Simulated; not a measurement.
**Sr2Ta2O7 (Cmcm): relaxation for a chemical potential**

Aim: the relaxed structure and energy per atom of Sr2Ta2O7 (Cmcm), a reference for formation energies.

Calculated with an electronic-structure code; plane-wave PAW DFT, PBEsol; relaxation of a reference phase for chemical potentials; PAW set soft_1.

### Step 1. The structure

Symmetry: Cmcm, No. 63, orthorhombic system. The conventional cell has a = 3.961 Å, b = 27.373 Å, c = 5.711 Å, α = 90.00°, β = 90.00°, γ = 90.00°. Sr has 6 O at 2.49 to 2.58 Å nearest. Nearest to Sr lie 12 O at 2.62 to 2.86 Å. Ta has 6 O at 1.87 to 2.15 Å nearest. Nearest to Ta lie 6 O at 1.91 to 2.07 Å. Nearest to O lie 2 Ta at 2.07 Å and 4 Sr at 2.84 Å. O has 2 Ta at 1.99 Å and 3 Sr at 2.73 to 2.86 Å nearest. Farther neighbours and most contacts between anions are not listed.

### Step 2. Reference phase

Lattice and positions are set free, within the symmetry that the program keeps.

Input file pbesol/input.yaml:

```yaml
crystal:
  lattice:
    - [1.9804012, -13.6865885, 0.0]
    - [1.9804012, 13.6865885, 0.0]
    - [0.0, 0.0, 5.7114251]
  atoms:
    - { symbol: Sr, position: [0.28630084, 0.71369916, 0.75] }
    - { symbol: Sr, position: [0.71369916, 0.28630084, 0.25] }
    - { symbol: Sr, position: [0.44684556, 0.55315444, 0.25] }
    - { symbol: Sr, position: [0.55315444, 0.44684556, 0.75] }
    - { symbol: Ta, position: [0.84052799, 0.15947201, 0.25] }
    - { symbol: Ta, position: [0.15947201, 0.84052799, 0.75] }
    - { symbol: Ta, position: [0.94508996, 0.05491004, 0.75] }
    - { symbol: Ta, position: [0.05491004, 0.94508996, 0.25] }
    - { symbol: O, position: [0.0, 0.0, 0.0] }
    - { symbol: O, position: [0.0, 0.0, 0.5] }
    - { symbol: O, position: [0.54672489, 0.45327511, 0.25] }
    - { symbol: O, position: [0.45327511, 0.54672489, 0.75] }
    - { symbol: O, position: [0.90089705, 0.09910295, 0.0081092] }
    - { symbol: O, position: [0.09910295, 0.90089705, 0.9918908] }
    - { symbol: O, position: [0.09910295, 0.90089705, 0.5081092] }
    - { symbol: O, position: [0.90089705, 0.09910295, 0.4918908] }
    - { symbol: O, position: [0.79384552, 0.20615448, 0.48829209] }
    - { symbol: O, position: [0.20615448, 0.79384552, 0.51170791] }
    - { symbol: O, position: [0.20615448, 0.79384552, 0.98829209] }
    - { symbol: O, position: [0.79384552, 0.20615448, 0.01170791] }
    - { symbol: O, position: [0.35098329, 0.64901671, 0.25] }
    - { symbol: O, position: [0.64901671, 0.35098329, 0.75] }
basis:
  ecutwfc: 420
  xc_grid: 2
hamiltonian:
  xc: pbesol
  pseudopotentials: { kind: paw, paw: { folder: soft_1 }, xc_functional: pbe }
kpoints:
  mp_grid: { grid: [7, 7, 5] }
scf:
  occupations: { method: fermi_dirac, width: 0.01 }
  max_iter: 150
output:
  forces: true
  stress: true
relax:
  f_tol: 0.01
  max_steps: 60
  cell: {}
checkpoint:
  write: "../pbesol.run"
  compress: false
  write_wavefunctions: false
  write_every: 100000
```

On the command line:

```
$ dft run input.yaml --threads 4 --pin off --max-ram 7536MiB --backend cpu --events-out ev --progress --plain --runs-dir out
```

Numbers of over 12 decimals in the logs are rounded to 6 here.

The program printed:

```text
[... repeated set-up lines and file paths are left out, and long positions are rounded to six places ...]
basis.fft_grid_basis auto: the FFT boxes are laid along the combinations [[1, 1, 0], [0, 1, 0], [0, 0, 1]] of the cell's own vectors, 3.961, 13.829 and 5.711 Å long. The dense box has 27×96×40 points. [...]
Engine: dft, aarch64-unknown-linux-gnu
Pseudopotentials: kind: paw
Pseudopotential: Sr, paw, valence charge 10, recommended cutoff 420 eV (normal), soft_1/Sr.paw
Pseudopotential: Ta, paw, valence charge 13, recommended cutoff 420 eV (normal), soft_1/Ta.paw
Pseudopotential: O, paw, valence charge 6, recommended cutoff 420 eV (normal), soft_1/O.paw
Functional definition: PBEsol
  exchange = pbesol_x
  correlation = pbesol_c
Crystal: 22 atoms, lattice volume = 309.616 Å³
Basis set: ecut = 420 eV, 6073 PW (Γ), FFT grids on a1+a2, a2, a3, exchange–correlation on 54×192×80 points (8 copies of the dense FFT grid, shifted against one another)
Bands: 110, of which v1, the nominal top of the filled ones, is band 88 counted from 1 (87 counted from 0)
Symmetry: 8 space group operations
Space group: Cmcm (ITA 63), of the structure as read, at distance tolerance 6.8e-5 Å
k-points: 48 of 245
Non-local potential: Sr, projectors of the file, l = 0: 3, l = 1: 2, l = 2: 2
Non-local potential: Ta, projectors of the file, l = 0: 3, l = 1: 2, l = 2: 2, l = 3: 1
Non-local potential: O, projectors of the file, l = 0: 2, l = 1: 2, l = 2: 1
PAW form: soft (Blöchl's): semilocal exchange-correlation on the pseudo side does not see the compensation charge
PAW frozen core: Sr, regenerated for the run's functional, and the local potential with it (the file was generated under x = pbe(κ = 0.804, μ = 0.219515), c = pbe(β = 0.066725))
PAW frozen core: Ta, regenerated for the run's functional, and the local potential with it (the file was generated under x = pbe(κ = 0.804, μ = 0.219515), c = pbe(β = 0.066725))
PAW frozen core: O, regenerated for the run's functional, and the local potential with it (the file was generated under x = pbe(κ = 0.804, μ = 0.219515), c = pbe(β = 0.066725))
PAW one-centre angular grid: Sr, 110 points (default); XC on 64 Gauss nodes
PAW one-centre angular grid: Ta, 590 points (default); XC on 64 Gauss nodes
PAW one-centre angular grid: O, 110 points (default); XC on 64 Gauss nodes
Initial density: superposition of atomic densities (chi_scale 0.1, normalization cell, long waves kept (reshape's long-wave potential 0.34 eV rms))
Initial wavefunctions: pseudopotential atomic-orbital guess
Functional: x = pbesol(κ = 0.804, μ = 0.123457), c = pbesol(β = 0.046)
SCF iter   1: F=—  HF=-61087.563982 eV  |F-HF|=—  |Δ(HF+E_count)|=         —  Δρ=5.57e-2  dr2=1.49e1  ethr=3.10e-3  ⟨swp⟩=9.1  Hψ=28505  notcnv=0  defer=208
preconditioner: auto → Resta (q_TF=auto, 2.483 Å⁻¹)  ε∞=4.3  [insulator: Δε(μ)=3.116 eV  Ē_g=13.492 eV  σ=0.010 eV  W_gap=1.00  n_scr=78 (ndim 8)  ℏωp=24.6 eV  f_vac=0.003  D(μ)=0.00/eV (n_scr^D=0)  ε∞_Penn≈4.3]
SCF iter   2: F=—  HF=-61084.641637 eV  |F-HF|=—  |Δ(HF+E_count)|=    2.92e0  Δρ=3.14e-2  dr2=4.21e0  ethr=3.10e-3  ⟨swp⟩=3.0  Hψ=9216  notcnv=0  defer=784
SCF iter   3: F=—  HF=-61083.766285 eV  |F-HF|=—  |Δ(HF+E_count)|=   8.75e-1  Δρ=2.18e-2  dr2=1.61e0  ethr=2.39e-3  ⟨swp⟩=3.4  Hψ=10212  notcnv=0  defer=772
SCF iter   4: F=—  HF=-61083.489856 eV  |F-HF|=—  |Δ(HF+E_count)|=   2.76e-1  Δρ=5.52e-3  dr2=1.16e-1  ethr=9.13e-4  ⟨swp⟩=2.4  Hψ=7681  notcnv=0  defer=789
SCF iter   5: F=—  HF=-61083.507997 eV  |F-HF|=—  |Δ(HF+E_count)|=   1.81e-2  Δρ=1.80e-3  dr2=1.72e-2  ethr=6.62e-5  ⟨swp⟩=3.2  Hψ=9220  notcnv=0  defer=790
SCF iter   6: F=—  HF=-61083.509300 eV  |F-HF|=—  |Δ(HF+E_count)|=   1.30e-3  Δρ=6.10e-4  dr2=1.82e-3  ethr=9.78e-6  ⟨swp⟩=2.3  Hψ=6800  notcnv=0  defer=790
SCF iter   7: F=—  HF=-61083.511499 eV  |F-HF|=—  |Δ(HF+E_count)|=   2.20e-3  Δρ=2.13e-4  dr2=3.67e-4  ethr=1.03e-6  ⟨swp⟩=2.2  Hψ=7067  notcnv=0  defer=790
SCF iter   8: F=—  HF=-61083.511685 eV  |F-HF|=—  |Δ(HF+E_count)|=   1.85e-4  Δρ=8.51e-5  dr2=4.27e-5  ethr=2.09e-7  ⟨swp⟩=2.0  Hψ=6741  notcnv=0  defer=790
SCF iter   9: F=—  HF=-61083.512180 eV  |F-HF|=—  |Δ(HF+E_count)|=   4.95e-4  Δρ=1.78e-5  dr2=1.48e-6  ethr=2.43e-8  ⟨swp⟩=2.0  Hψ=7287  notcnv=0  defer=790
SCF iter  10: F=—  HF=-61083.512182 eV  |F-HF|=—  |Δ(HF+E_count)|=   2.06e-6  Δρ=8.02e-6  dr2=1.68e-7  ethr=8.42e-10  ⟨swp⟩=2.0  Hψ=7865  notcnv=0  defer=790
SCF iter  11: F=-61083.512182 eV  HF=-61083.512182 eV  |F-HF|=8.27e-9  |Δ(HF+E_count)|=   1.05e-7  Δρ=2.88e-6  dr2=2.36e-8  ethr=5.68e-11  ⟨swp⟩=5.0  Hψ=18246  notcnv=0
SCF 1 converged in 11 iterations: F = -61083.512182 eV  dr2 = 2.36e-8
  greatest PAW one-centre occupation: 0.999 electrons in one spin orbital (limit 2), on the Ta atom at site 7 (counted from 0), in its partial waves of l = 0
relax step   1: F+E_penalty+E_count = -61083.51218194 eV  Δ(F+E_penalty+E_count) = +0.000e0 eV  max|allowed force component| = 1.763e-1 eV/Å  Δτ_max = 0.0000 Å  P = -2.125 GPa  Ω = 309.616 Å³  (11 SCF iters, dr2 threshold 1.00e-7 eV, accepted)
[... the SCF cycles and remarks between the steps are left out from here to the last step ...]
relax step   2: F+E_penalty+E_count = -61083.53855969 eV  Δ(F+E_penalty+E_count) = -2.638e-2 eV  max|allowed force component| = 2.912e-1 eV/Å  Δτ_max = 0.0384 Å  P = +1.146 GPa  Ω = 302.230 Å³  energy of the carried Pulay correction = +1.587e-2 eV  (8 SCF iters, dr2 threshold 2.20e-6 eV, accepted)
relax step   3: F+E_penalty+E_count = -61083.55605872 eV  Δ(F+E_penalty+E_count) = -1.750e-2 eV  max|allowed force component| = 6.896e-2 eV/Å  Δτ_max = 0.0278 Å  P = +0.093 GPa  Ω = 305.242 Å³  energy of the carried Pulay correction = +9.348e-3 eV  (7 SCF iters, dr2 threshold 2.20e-6 eV, accepted)
relax step   4: F+E_penalty+E_count = -61083.55633261 eV  Δ(F+E_penalty+E_count) = -2.739e-4 eV  max|allowed force component| = 4.702e-2 eV/Å  Δτ_max = 0.0064 Å  P = -0.017 GPa  Ω = 305.418 Å³  energy of the carried Pulay correction = +8.969e-3 eV  (6 SCF iters, dr2 threshold 2.97e-7 eV, accepted)
relax step   5: F+E_penalty+E_count = -61083.55660611 eV  Δ(F+E_penalty+E_count) = -2.735e-4 eV  max|allowed force component| = 2.008e-2 eV/Å  Δτ_max = 0.0022 Å  P = -0.007 GPa  Ω = 305.386 Å³  energy of the carried Pulay correction = +9.038e-3 eV  (6 SCF iters, dr2 threshold 1.38e-7 eV, accepted)
relax step   6: F+E_penalty+E_count = -61083.55666911 eV  Δ(F+E_penalty+E_count) = -6.299e-5 eV  max|allowed force component| = 5.731e-3 eV/Å  Δτ_max = 0.0019 Å  P = +0.002 GPa  Ω = 305.386 Å³  energy of the carried Pulay correction = +9.039e-3 eV  (6 SCF iters, dr2 threshold 2.52e-8 eV, accepted)
relax step   7: F+E_penalty+E_count = -61083.54819892 eV  Δ(F+E_penalty+E_count) = +8.470e-3 eV  max|allowed force component| = 5.776e-3 eV/Å  Δτ_max = 0.0000 Å  P = -0.050 GPa  Ω = 305.386 Å³  stress off target by 6.30e-2 GPa  SCF on the basis re-selected at this cell (its energy is not comparable with the rows above)  (6 SCF iters)
relax step   8: F+E_penalty+E_count = -61083.54848679 eV  Δ(F+E_penalty+E_count) = -2.879e-4 eV  max|allowed force component| = 1.023e-2 eV/Å  Δτ_max = 0.0013 Å  P = +0.005 GPa  Ω = 305.266 Å³  energy of the carried Pulay correction = +2.596e-4 eV  (6 SCF iters, dr2 threshold 9.93e-9 eV, accepted)
relax step   9: F+E_penalty+E_count = -61083.54848265 eV  Δ(F+E_penalty+E_count) = +4.136e-6 eV  max|allowed force component| = 1.107e-2 eV/Å  Δτ_max = 0.0009 Å  P = +0.008 GPa  Ω = 305.265 Å³  energy of the carried Pulay correction = +2.618e-4 eV  (6 SCF iters, dr2 threshold 6.54e-9 eV, rejected (line search))
relax step  10: F+E_penalty+E_count = -61083.54848993 eV  Δ(F+E_penalty+E_count) = -3.146e-6 eV  max|allowed force component| = 8.205e-4 eV/Å  Δτ_max = 0.0003 Å  P = +0.000 GPa  Ω = 305.266 Å³  energy of the carried Pulay correction = +2.592e-4 eV  (7 SCF iters, accepted)
iter 1 solved again at ethr=4.71e-7 eV; its pass at ethr=3.10e-3 eV (dr2=8.28e-4 eV) is discarded
SCF iter   1: F=—  HF=-61083.547724 eV  |F-HF|=—  |Δ(HF+E_count)|=         —  Δρ=5.49e-6  dr2=3.20e-8  ethr=4.71e-7  ⟨swp⟩=9.7  Hψ=43473  notcnv=0  defer=5
eigensolver tolerance schedule: the retry pair's looser diagonalisation over-reported the residual by 25899.52 of it (diagonalisation noise at an unbounded share of the residual, at the tolerance the schedule requests for it); [...]
SCF iter   2: F=—  HF=-61083.548191 eV  |F-HF|=—  |Δ(HF+E_count)|=   4.67e-4  Δρ=3.06e-6  dr2=1.37e-8  ethr=1.82e-11  ⟨swp⟩=4.5  Hψ=17693  notcnv=0  defer=4
SCF iter   3: F=—  HF=-61083.548191 eV  |F-HF|=—  |Δ(HF+E_count)|=  2.40e-10  Δρ=1.87e-6  dr2=3.29e-9  ethr=7.76e-12  ⟨swp⟩=2.0  Hψ=7134  notcnv=0  defer=4
SCF iter   4: F=—  HF=-61083.548191 eV  |F-HF|=—  |Δ(HF+E_count)|=   1.51e-9  Δρ=8.22e-7  dr2=9.97e-10  ethr=1.87e-12  ⟨swp⟩=2.6  Hψ=8114  notcnv=0  defer=4
SCF iter   5: F=-61083.548191 eV  HF=-61083.548191 eV  |F-HF|=2.18e-11  |Δ(HF+E_count)|=  1.60e-10  Δρ=1.44e-7  dr2=3.54e-11  ethr=1.00e-12  ⟨swp⟩=3.8  Hψ=20815  notcnv=0
SCF 11 converged in 5 iterations: F = -61083.548191 eV  dr2 = 3.54e-11
relax step  11: F+E_penalty+E_count = -61083.54819134 eV  Δ(F+E_penalty+E_count) = +2.986e-4 eV  max|allowed force component| = 8.259e-4 eV/Å  Δτ_max = 0.0000 Å  P = -0.001 GPa  Ω = 305.266 Å³  stress off target by 3.11e-3 GPa  SCF on the basis re-selected at this cell (its energy is not comparable with the rows above)  (5 SCF iters)
basis re-selected at this cell: Δ(F+E_penalty+E_count) = +2.986e-4 eV, ΔP = -0.001 GPa vs the last step (what re-selecting the basis moved, of the pressure what is left beyond the Pulay correction that the steps carried, after the strain that the cell walked [...]
SCF converged after 5 iterations
Free energy (F): -61083.548191 eV
Harris-Foulkes:  -61083.548191 eV  (|F-HF|=2.18e-11)
Internal energy: -61083.548191 eV  (E = F + TS)
E sigma→0 (E₀):  -61083.548191 eV
Fermi energy:    9.831789 eV
--- Per-component energies (eV) ---
  E_band       = -1135.416869
  E_kinetic    = 4847.100173
  E_local      = -12019.851298  (includes V_loc(G=0)·N_el)
  E_nonlocal   = 1648.315820
  E_hartree    = 4207.812067
  E_xc         = -2961.311625
  E_vxc        = -2826.996070  (∫ρ·V_xc dr)
  E_paw        = -45484.607725  (= ΣΔE_a)
  E_vpaw       = -1199.620830  (= ΣTr[D̂ρ^β])
  E_aug_tail   = 0.011099  (compensation charges beyond the density's cutoff)
  E_ewald      = -11322.902976
  E_core_change = 1.886274  (= ΣΔE_core)
  E_smearing   = -0.000000  (= −TS)
  E_closure    = -0.000000  (closes the sum)
  Σ components = -61083.548191   (vs F -61083.548191, Δ=0.00e0)
--- Forces (eV/Å), atoms counted from 1 ---
  atom   1  Sr     0.00000000     0.00022665     0.00000000
  atom   2  Sr    -0.00000000    -0.00022665    -0.00000000
  atom   3  Sr     0.00000000    -0.00022791     0.00000000
  atom   4  Sr    -0.00000000     0.00022791    -0.00000000
  atom   5  Ta     0.00000000     0.00082588     0.00000000
  atom   6  Ta    -0.00000000    -0.00082588    -0.00000000
  atom   7  Ta     0.00000000    -0.00007792    -0.00000000
  atom   8  Ta     0.00000000     0.00007792     0.00000000
  atom   9  O     -0.00000000    -0.00000000     0.00000000
  atom  10  O     -0.00000000     0.00000000     0.00000000
  atom  11  O      0.00000000    -0.00025230     0.00000000
  atom  12  O     -0.00000000     0.00025230    -0.00000000
  atom  13  O      0.00000000    -0.00046718    -0.00025399
  atom  14  O     -0.00000000     0.00046718     0.00025399
  atom  15  O      0.00000000     0.00046718    -0.00025399
  atom  16  O     -0.00000000    -0.00046718     0.00025399
  atom  17  O     -0.00000000    -0.00035784    -0.00010183
  atom  18  O      0.00000000     0.00035784     0.00010183
  atom  19  O     -0.00000000     0.00035784    -0.00010183
  atom  20  O      0.00000000    -0.00035784     0.00010183
  atom  21  O      0.00000000    -0.00005756     0.00000000
  atom  22  O     -0.00000000     0.00005756    -0.00000000
  max |Σ_I F_I| component: 1.22e-19 eV/Å
--- Stress (GPa, compression-positive) ---
        0.002145      -0.000000       0.000000
       -0.000000      -0.003115      -0.000000
        0.000000      -0.000000      -0.001128
  P = ⅓ Tr σ = -0.0007 GPa (-0.007 kbar)
--- Relaxed structure (9 steps of the walk, 8 accepted, 2 SCFs on fresh bases) ---
  F+E_penalty+E_count = -61083.54819134 eV   max|allowed force component| = 8.259e-4 eV/Å   (the final SCF, on the basis selected at the relaxed cell)
  cell:  # Å, volume = 305.2658 Å³
    - [1.972818, -13.628080, 7.813823858036084e-18]
    - [1.972818, 13.628080, -7.813823858036084e-18]
    - [0, -3.2607153864358622e-18, 5.677101]
  atoms:
    - { symbol: Sr, position: [0.285334, 0.714666, 0.75] }
    - { symbol: Sr, position: [0.714666, 0.285334, 0.25] }
    - { symbol: Sr, position: [0.446365, 0.553635, 0.25] }
    - { symbol: Sr, position: [0.553635, 0.446365, 0.75] }
    - { symbol: Ta, position: [0.840479, 0.159521, 0.25] }
    - { symbol: Ta, position: [0.159521, 0.840479, 0.75] }
    - { symbol: Ta, position: [0.945285, 0.054715, 0.75] }
    - { symbol: Ta, position: [0.054715, 0.945285, 0.25] }
    - { symbol: O, position: [0, 0, -1.1082428807209201e-19] }
    - { symbol: O, position: [0, 0, 0.5] }
    - { symbol: O, position: [0.546737, 0.453263, 0.25] }
    - { symbol: O, position: [0.453263, 0.546737, 0.75] }
    - { symbol: O, position: [0.900833, 0.099167, 0.009091] }
    - { symbol: O, position: [0.099167, 0.900833, 0.990909] }
    - { symbol: O, position: [0.099167, 0.900833, 0.509091] }
    - { symbol: O, position: [0.900833, 0.099167, 0.490909] }
    - { symbol: O, position: [0.793496, 0.206504, 0.489472] }
    - { symbol: O, position: [0.206504, 0.793496, 0.510528] }
    - { symbol: O, position: [0.206504, 0.793496, 0.989472] }
    - { symbol: O, position: [0.793496, 0.206504, 0.010528] }
    - { symbol: O, position: [0.350902, 0.649098, 0.25] }
    - { symbol: O, position: [0.649098, 0.350902, 0.75] }
```

The job ended after 5.5 min (4 threads of Arm Neoverse V1, shared host; peak memory 1.7 GiB; 22 min of CPU time).

The steps of the relaxation:

| step | energy less that of the first step (eV) | largest force component (eV/Å) | pressure (GPa) | volume (Å³) |
| --- | --- | --- | --- | --- |
| 1 | 0.0000 | 0.1763 | -2.13 | 309.62 |
| 2 | -0.0264 | 0.2912 | 1.15 | 302.23 |
| 3 | -0.0439 | 0.0690 | 0.09 | 305.24 |
| 4 | -0.0442 | 0.0470 | -0.02 | 305.42 |
| 5 | -0.0444 | 0.0201 | -0.01 | 305.39 |
| 6 | -0.0445 | 0.0057 | 0.00 | 305.39 |
| 7 | -0.0360 | 0.0058 | -0.05 | 305.39 |
| 8 | -0.0363 | 0.0102 | 0.01 | 305.27 |
| 9 | -0.0363 | 0.0111 | 0.01 | 305.26 |
| 10 | -0.0363 | 0.0008 | 0.00 | 305.27 |
| 11* | -0.0360 | 0.0008 | 0.00 | 305.27 |

Relaxation steps marked * repeat the geometry before them on a plane-wave basis chosen anew for their cell, so energy and pressure can jump there. The log counts 2 steps on a newly chosen plane-wave basis, not all of them marked here; energy and pressure can jump at such steps. Relaxation step 9 was tried and not accepted.

Forces are held to the 8 operations that the run works with; a distortion that breaks them can't arise in this run.

| conventional cell, symmetrised | before | after | change |
| --- | --- | --- | --- |
| a (Å) | 3.961 | 3.946 | -0.4 % |
| b (Å) | 27.373 | 27.256 | -0.4 % |
| c (Å) | 5.711 | 5.677 | -0.6 % |
| volume (Å³/atom) | 14.07 | 13.88 | -1.4 % |

The atoms that moved most (Å, as changes of fractional coordinates times the final cell):

| atom | dx | dy | dz | length |
| --- | --- | --- | --- | --- |
| Sr1 | 0.000 | 0.026 | 0.000 | 0.026 |
| Sr2 | 0.000 | -0.026 | 0.000 | 0.026 |
| Sr4 | 0.000 | -0.013 | 0.000 | 0.013 |
| Sr3 | 0.000 | 0.013 | 0.000 | 0.013 |
| O19 | 0.000 | -0.010 | 0.007 | 0.012 |
| O20 | 0.000 | 0.010 | -0.007 | 0.012 |
| O17 | 0.000 | 0.010 | 0.007 | 0.012 |
| O18 | 0.000 | -0.010 | -0.007 | 0.012 |

Final coordinates:

```xyz
22
Lattice="1.9728 -13.6281 0.0000 1.9728 13.6281 0.0000 0.0000 0.0000 5.6771" Properties=species:S:1:pos:R:3 pbc="T T T"
Sr    1.9728    5.8510    4.2578
Sr    1.9728   -5.8510    1.4193
Sr    1.9728    1.4619    1.4193
Sr    1.9728   -1.4619    4.2578
Ta    1.9728   -9.2802    1.4193
Ta    1.9728    9.2802    4.2578
Ta    1.9728  -12.1367    4.2578
Ta    1.9728   12.1367    1.4193
O     0.0000    0.0000    0.0000
O     0.0000    0.0000    2.8386
O     1.9728   -1.2739    1.4193
O     1.9728    1.2739    4.2578
O     1.9728  -10.9252    0.0516
O     1.9728   10.9252    5.6255
O     1.9728   10.9252    2.8902
O     1.9728  -10.9252    2.7869
O     1.9728   -7.9996    2.7788
O     1.9728    7.9996    2.8983
O     1.9728    7.9996    5.6173
O     1.9728   -7.9996    0.0598
O     1.9728    4.0638    1.4193
O     1.9728   -4.0638    4.2578
```

This step gave:

| Property | Result |
| --- | --- |
| energy per atom on the program's zero | -2776.5249 eV |

The relaxation ends with a largest force component of 8.3e-4 eV/Å and a pressure of 0.00 GPa.

### Step 3. Results

| Quantity | Value |
| --- | --- |
| formation energy from Sr (fcc), Ta (bcc) and O (O2 molecule) | -3.133 eV/atom |
| volume per atom, start and end | 14.07 and 13.88 Å³ |
| cell vectors at the end, lengths | 13.770, 13.770, 5.677 Å |

**Reading.** The cell shrank by 1.4 % in volume. First to last step the energy falls by 0.036 eV, across changes of basis; the largest move, 0.026 Å, is that of Sr1 and 1 other atom alike. The energy per atom is on the program's own zero and has a meaning only in differences between runs alike.

[Logs are printed without paths, hosts, clocks, repeated set-up lines and the standing remarks that a program may print on its own settings, such as how far it seeks lower states.]

[Elemental Th, Pa, Ac and Ra were run at their measured lattice, without relaxation.]

[Hosts, paths, dates, database ids (printed as entryN), source tags and the programs' standing remarks are cut or masked in the printed files.]
